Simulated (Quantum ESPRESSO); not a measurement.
# PrIn3: parallel and opposed starts

Wanted: the moments of PrIn3 and the energy of each order that was tried.

Program: Quantum ESPRESSO 7.5. Level of theory: PBE with U = 6 eV on Pr f (atomic projectors); plane waves with SSSP 1.3 efficiency PBE potentials, no spin-orbit coupling. Results are calculated unless marked as measured.

## Step 1: The structure

Symmetry: Pm-3m, No. 221, cubic system. Conventional cell: a = 4.671 Å, b = 4.671 Å, c = 4.671 Å, α = 90.00°, β = 90.00°, γ = 90.00°. Nearest to Pr lie 12 In at 3.30 Å. Nearest to In lie 4 Pr at 3.30 Å and 8 In at 3.30 Å. Farther neighbours are not listed.

The cell comes from the Crystallography Open Database.

The settings of this session are cheaper than careful work needs (see the inputs), so it shows what such settings give, not the properties of the crystal.

## Step 2: Run 1, typed as ferro +

The signs are those of the starting moments on the seeded atoms, the atoms that are given a moment.

File pw.in:

```
&CONTROL
  calculation = 'scf'
  prefix = 'pwscf'
  outdir = './tmp'
  pseudo_dir = './pseudo'
  disk_io = 'nowf'
/
&SYSTEM
  ibrav = 0
  nat = 4
  ntyp = 2
  ecutwfc = 50
  ecutrho = 400
  nbnd = 42
  occupations = 'smearing'
  smearing = 'fd'
  degauss = 0.00367493
  nspin = 2
  starting_magnetization(1) = 0.1538
  starting_magnetization(2) = 0
/
&ELECTRONS
  conv_thr = 4d-06
  electron_maxstep = 150
  mixing_beta = 0.3
/
ATOMIC_SPECIES
Pr    140.9077 Pr.paw.z_13.atompaw.wentzcovitch.v1.2.upf
In    114.8180 In.pbe-dn-rrkjus_psl.0.2.2.UPF
CELL_PARAMETERS bohr
   8.8263438103    0.0000000000    0.0000000000
   0.0000000000    8.8263438103    0.0000000000
   0.0000000000    0.0000000000    8.8263438103
ATOMIC_POSITIONS crystal
Pr      0.0000000000    0.0000000000    0.0000000000
In      0.0000000000    0.5000000000    0.5000000000
In      0.5000000000    0.0000000000    0.5000000000
In      0.5000000000    0.5000000000    0.0000000000
K_POINTS automatic
6 6 6 0 0 0
HUBBARD {atomic}
U Pr-4f 6.0000
```

Launch:

```sh
OMP_NUM_THREADS=1 mpirun -n 4 pw.x -nk 4 -in pw.in > pw.out
```

Log:

```text
Program PWSCF v.7.5 starts

     file Pr.paw.z_13.atompaw.wentzcovitch.v1.2.upf: wavefunction(s)  6S 0P 5D 0D 0F renormalized
     file In.pbe-dn-rrkjus_psl.0.2.2.UPF: wavefunction(s)  5S renormalized
     Message from routine setup:
     using ibrav=0 with symmetry is DISCOURAGED, use correct ibrav instead

     K-points division:     npool     =       4
     Subspace diagonalization in iterative solution of the eigenvalue problem:

     G-vector sticks info
     --------------------
     sticks:   dense  smooth     PW     G-vecs:    dense   smooth      PW
     Sum        2477    1237    365                92973    32795    5257

     Using Slab Decomposition

     bravais-lattice index     =            0
     lattice parameter (alat)  =       8.8263  a.u.
     unit-cell volume          =     687.6105 (a.u.)^3
     number of atoms/cell      =            4
     number of atomic types    =            2
     number of electrons       =        52.00
     number of Kohn-Sham states=           42
     kinetic-energy cutoff     =      50.0000  Ry
     charge density cutoff     =     400.0000  Ry
     scf convergence threshold =      4.0E-06
     mixing beta               =       0.3000
     number of iterations used =            8  plain     mixing
     Exchange-correlation= PBE
                           (   1   4   3   4   0   0   0)
     Hubbard projectors: atomic
     Hubbard parameters of DFT+U (Dudarev formulation) in eV:
     U(Pr-4f) =  6.0000

     Internal variables: lda_plus_u =T, lda_plus_u_kind = 0

     Internal variables: orbital_resolved =F, hub_pot_fix =F, apply_U = F

     celldm(1)=   8.826344  celldm(2)=   0.000000  celldm(3)=   0.000000
     celldm(4)=   0.000000  celldm(5)=   0.000000  celldm(6)=   0.000000

     crystal axes: (cart. coord. in units of alat)
               a(1) = (   1.000000   0.000000   0.000000 )
               a(2) = (   0.000000   1.000000   0.000000 )
               a(3) = (   0.000000   0.000000   1.000000 )

     reciprocal axes: (cart. coord. in units 2 pi/alat)
               b(1) = (  1.000000  0.000000  0.000000 )
               b(2) = (  0.000000  1.000000  0.000000 )
               b(3) = (  0.000000  0.000000  1.000000 )

     PseudoPot. # 1 for Pr read from file:
     Pr.paw.z_13.atompaw.wentzcovitch.v1.2.upf
     Pseudo is Projector augmented-wave + core cor, Zval = 13.0
     Generated using ATOMPAW code
     Shape of augmentation charge: BESSEL
     Using radial grid of 1103 points,  8 beta functions with:
                l(1) =   0
                l(2) =   0
                l(3) =   1
                l(4) =   1
                l(5) =   2
                l(6) =   2
                l(7) =   3
                l(8) =   3
     Q(r) pseudized with 0 coefficients

     PseudoPot. # 2 for In read from file:
     In.pbe-dn-rrkjus_psl.0.2.2.UPF
     Pseudo is Ultrasoft + core correction, Zval = 13.0
     Generated using "atomic" code by A. Dal Corso  v.5.0.99 svn rev. 10869
     Using radial grid of 1241 points,  6 beta functions with:
                l(1) =   0
                l(2) =   0
                l(3) =   1
                l(4) =   1
                l(5) =   2
                l(6) =   2
     Q(r) pseudized with 0 coefficients

     atomic species   valence    mass     pseudopotential
     Pr               13.00   140.90770     Pr( 1.00)
     In               13.00   114.81800     In( 1.00)

     Starting magnetic structure
     atomic species   magnetization
     Pr              0.154
     In              0.000

     48 Sym. Ops., with inversion, found

   Cartesian axes

     site n.     atom                  positions (alat units)
         1        Pr     tau(   1) = (   0.0000000   0.0000000   0.0000000  )
         2        In     tau(   2) = (   0.0000000   0.5000000   0.5000000  )
         3        In     tau(   3) = (   0.5000000   0.0000000   0.5000000  )
         4        In     tau(   4) = (   0.5000000   0.5000000   0.0000000  )

     number of k points=    20  Fermi-Dirac smearing, width (Ry)=  0.0037
                       cart. coord. in units 2pi/alat
        k(    1) = (   0.0000000   0.0000000   0.0000000), wk =   0.0046296
        k(    2) = (   0.0000000   0.0000000   0.1666667), wk =   0.0277778
        k(    3) = (   0.0000000   0.0000000   0.3333333), wk =   0.0277778
        k(    4) = (   0.0000000   0.0000000  -0.5000000), wk =   0.0138889
        k(    5) = (   0.0000000   0.1666667   0.1666667), wk =   0.0555556
        [... 15 further k-points ...]

     Dense  grid:    92973 G-vectors     FFT dimensions: (  60,  60,  60)

     Smooth grid:    32795 G-vectors     FFT dimensions: (  40,  40,  40)

     Generating pointlists ...
     new r_m :   0.2917 (alat units)  2.5745 (a.u.) for type    1
     new r_m :   0.2917 (alat units)  2.5745 (a.u.) for type    2

     Initial potential from superposition of free atoms

     starting charge      51.9814, renormalised to      52.0000

     STARTING HUBBARD OCCUPATIONS:

     =================== HUBBARD OCCUPATIONS ===================
     ------------------------ ATOM    1 ------------------------
     Tr[ns(  1)] (up, down, total) =   2.00000  0.00000  2.00000
     Atomic magnetic moment for atom   1 =   2.00000
     [... lines left out ...]
     Number of occupied Hubbard levels =    2.0000

     Atomic wfc used for Hubbard projectors are NOT orthogonalized

     Starting wfcs are   59 randomized atomic wfcs
     Checking if some PAW data can be deallocated...

     Self-consistent Calculation

     iteration #  1     ecut=    50.00 Ry     beta= 0.30
     Davidson diagonalization with overlap
     ethr =  1.00E-02,  avg # of iterations =  4.6

     =================== HUBBARD OCCUPATIONS ===================
     ------------------------ ATOM    1 ------------------------
     Tr[ns(  1)] (up, down, total) =   1.69969  0.03919  1.73888
     Atomic magnetic moment for atom   1 =   1.66049
     [... lines left out ...]
     Number of occupied Hubbard levels =    1.7389

     Threshold (ethr) on eigenvalues was too large:
     Diagonalizing with lowered threshold

     Davidson diagonalization with overlap
     ethr =  3.04E-04,  avg # of iterations =  5.5

     total energy              =    -942.60259018 Ry
     estimated scf accuracy    <       0.18501831 Ry

     total magnetization       =     1.90 Bohr mag/cell
     absolute magnetization    =     1.92 Bohr mag/cell

     iteration #  2     ecut=    50.00 Ry     beta= 0.30
     Davidson diagonalization with overlap
     ethr =  3.56E-04,  avg # of iterations =  2.0

     total energy              =    -942.71801318 Ry
     estimated scf accuracy    <       1.28758098 Ry

     total magnetization       =     3.34 Bohr mag/cell
     absolute magnetization    =     3.38 Bohr mag/cell

     iteration #  3     ecut=    50.00 Ry     beta= 0.30
     Davidson diagonalization with overlap
     ethr =  3.56E-04,  avg # of iterations =  1.1

     total energy              =    -942.78040255 Ry
     estimated scf accuracy    <       0.58940466 Ry

     total magnetization       =     3.00 Bohr mag/cell
     absolute magnetization    =     3.03 Bohr mag/cell

     [... further iterations left out ...]

     iteration #  8     ecut=    50.00 Ry     beta= 0.30
     Davidson diagonalization with overlap
     ethr =  1.11E-06,  avg # of iterations =  5.5

     total energy              =    -942.89035162 Ry
     estimated scf accuracy    <       0.00010425 Ry

     total magnetization       =     2.86 Bohr mag/cell
     absolute magnetization    =     2.88 Bohr mag/cell

     iteration #  9     ecut=    50.00 Ry     beta= 0.30
     Davidson diagonalization with overlap
     ethr =  2.00E-07,  avg # of iterations =  2.8

     total energy              =    -942.89034116 Ry
     estimated scf accuracy    <       0.00039118 Ry

     total magnetization       =     2.85 Bohr mag/cell
     absolute magnetization    =     2.88 Bohr mag/cell

     iteration # 10     ecut=    50.00 Ry     beta= 0.30
     Davidson diagonalization with overlap
     ethr =  2.00E-07,  avg # of iterations =  2.0

     total energy              =    -942.89036144 Ry
     estimated scf accuracy    <       0.00000745 Ry

     total magnetization       =     2.86 Bohr mag/cell
     absolute magnetization    =     2.89 Bohr mag/cell

     iteration # 11     ecut=    50.00 Ry     beta= 0.30
     Davidson diagonalization with overlap
     ethr =  1.43E-08,  avg # of iterations =  4.2

     Magnetic moment per site  (integrated on atomic sphere of radius R)
     atom   1 (R=0.292)  charge= 11.0259  magn=  2.5616
     atom   2 (R=0.292)  charge= 11.8928  magn=  0.0373
     atom   3 (R=0.292)  charge= 11.8928  magn=  0.0373
     atom   4 (R=0.292)  charge= 11.8928  magn=  0.0373

     End of self-consistent calculation

     =================== HUBBARD OCCUPATIONS ===================
     ------------------------ ATOM    1 ------------------------
     Tr[ns(  1)] (up, down, total) =   2.62091  0.02011  2.64102
     Atomic magnetic moment for atom   1 =   2.60080
     [... lines left out ...]
     Number of occupied Hubbard levels =    2.6410

     [... lines left out ...]
     the Fermi energy is    11.6433 ev

!    total energy              =    -942.89036143 Ry
     estimated scf accuracy    <       0.00000346 Ry
     smearing contrib. (-TS)   =      -0.00099615 Ry
     internal energy E=F+TS    =    -942.88936528 Ry

     The total energy is F=E-TS. E is the sum of the following terms:
     one-electron contribution =    -130.59829151 Ry
     hartree contribution      =     113.74987081 Ry
     xc contribution           =    -155.40082761 Ry
     ewald contribution        =    -351.14956189 Ry
     Hubbard energy            =       0.08187777 Ry
     one-center paw contrib.   =    -419.57243286 Ry

     total magnetization       =     2.87 Bohr mag/cell
     absolute magnetization    =     2.90 Bohr mag/cell

     convergence has been achieved in  11 iterations

=------------------------------------------------------------------------------=
   JOB DONE.
=------------------------------------------------------------------------------=
```

Wall time 40 s (4 MPI ranks of Intel Xeon 6975P-C (Granite Rapids), shared host); peak memory 1.1 GiB.

Spin moment in the atom's sphere by atom:

| atom | spin moment in the atom's sphere (μB) |
| --- | --- |
| Pr1 | 2.56 |
| In2 | 0.04 |
| In3 | 0.04 |
| In4 | 0.04 |

Read from the output:

| Quantity | Value |
| --- | --- |
| smearing term TS | 0.01355 eV |
| magnetization | 2.867 μB |
| absolute magnetization | 2.895 μB |
| final state | ferromagnetic |

Spin density in the ac plane at fractional y = 0.000, with atoms of Pr and In within 0.2 Å of it.

Ten even steps from '_' (0.0 e/Å³) to '@' (2.9 e/Å³), each cell a mean:
```
%%==____________________::##
::::____________________..::
____________________________
____________________________
____________________________
____________________________
____________________________
____________________________
____________________________
____________________________
____________________________
__..________________________
++--..__________________::==
@@++____________________::%%
```
Columns run along a (4.7 Å), rows up along c (4.7 Å). Atoms in or near the plane, at fractional coordinates: Pr at (0.00, 0.00), In at (0.50, 0.50).

Valence density in the ac plane at fractional y = 0.000, with atoms of Pr and In within 0.2 Å of it. It is the smooth field of the valence electrons, not physical close to the nuclei.

Ten steps, logarithmic in the rise over the least value, from '_' (0 e/Å³) to '@' (15 e/Å³), each cell a mean:
```
##**++::____________..==****
**++==::____________..--++**
==--::..______..______::--==
......__....::::::..____....
______....--==++==::..______
______..--++##%%**==::______
______..--**@@@@%%++::..____
______..--**%%@@##==::______
______..::==****++--..______
________..::------....______
--::....__..........__..::::
++++--..____________..::==++
****++::____________..--++**
##**++--____________..==**##
```
Columns run along a (4.7 Å), rows up along c (4.7 Å). Atoms in or near the plane, at fractional coordinates: Pr at (0.00, 0.00), In at (0.50, 0.50).

(Part 1 of 3 ends here.)

[Logs and program files are shortened in this print: banners, set-up blocks, solver, clock and traceback lines can be left out without a mark of their own.]

[Logs are printed without paths, hosts, clocks, repeated set-up lines and the standing remarks that a program may print on its own settings, such as how far it seeks lower states.]

[Hosts, paths, dates, database ids (printed as entryN), source tags and the programs' standing remarks are cut or masked in the printed files.]

[Where a cell is said to come from a database of computed structures, the database is the Materials Project.]
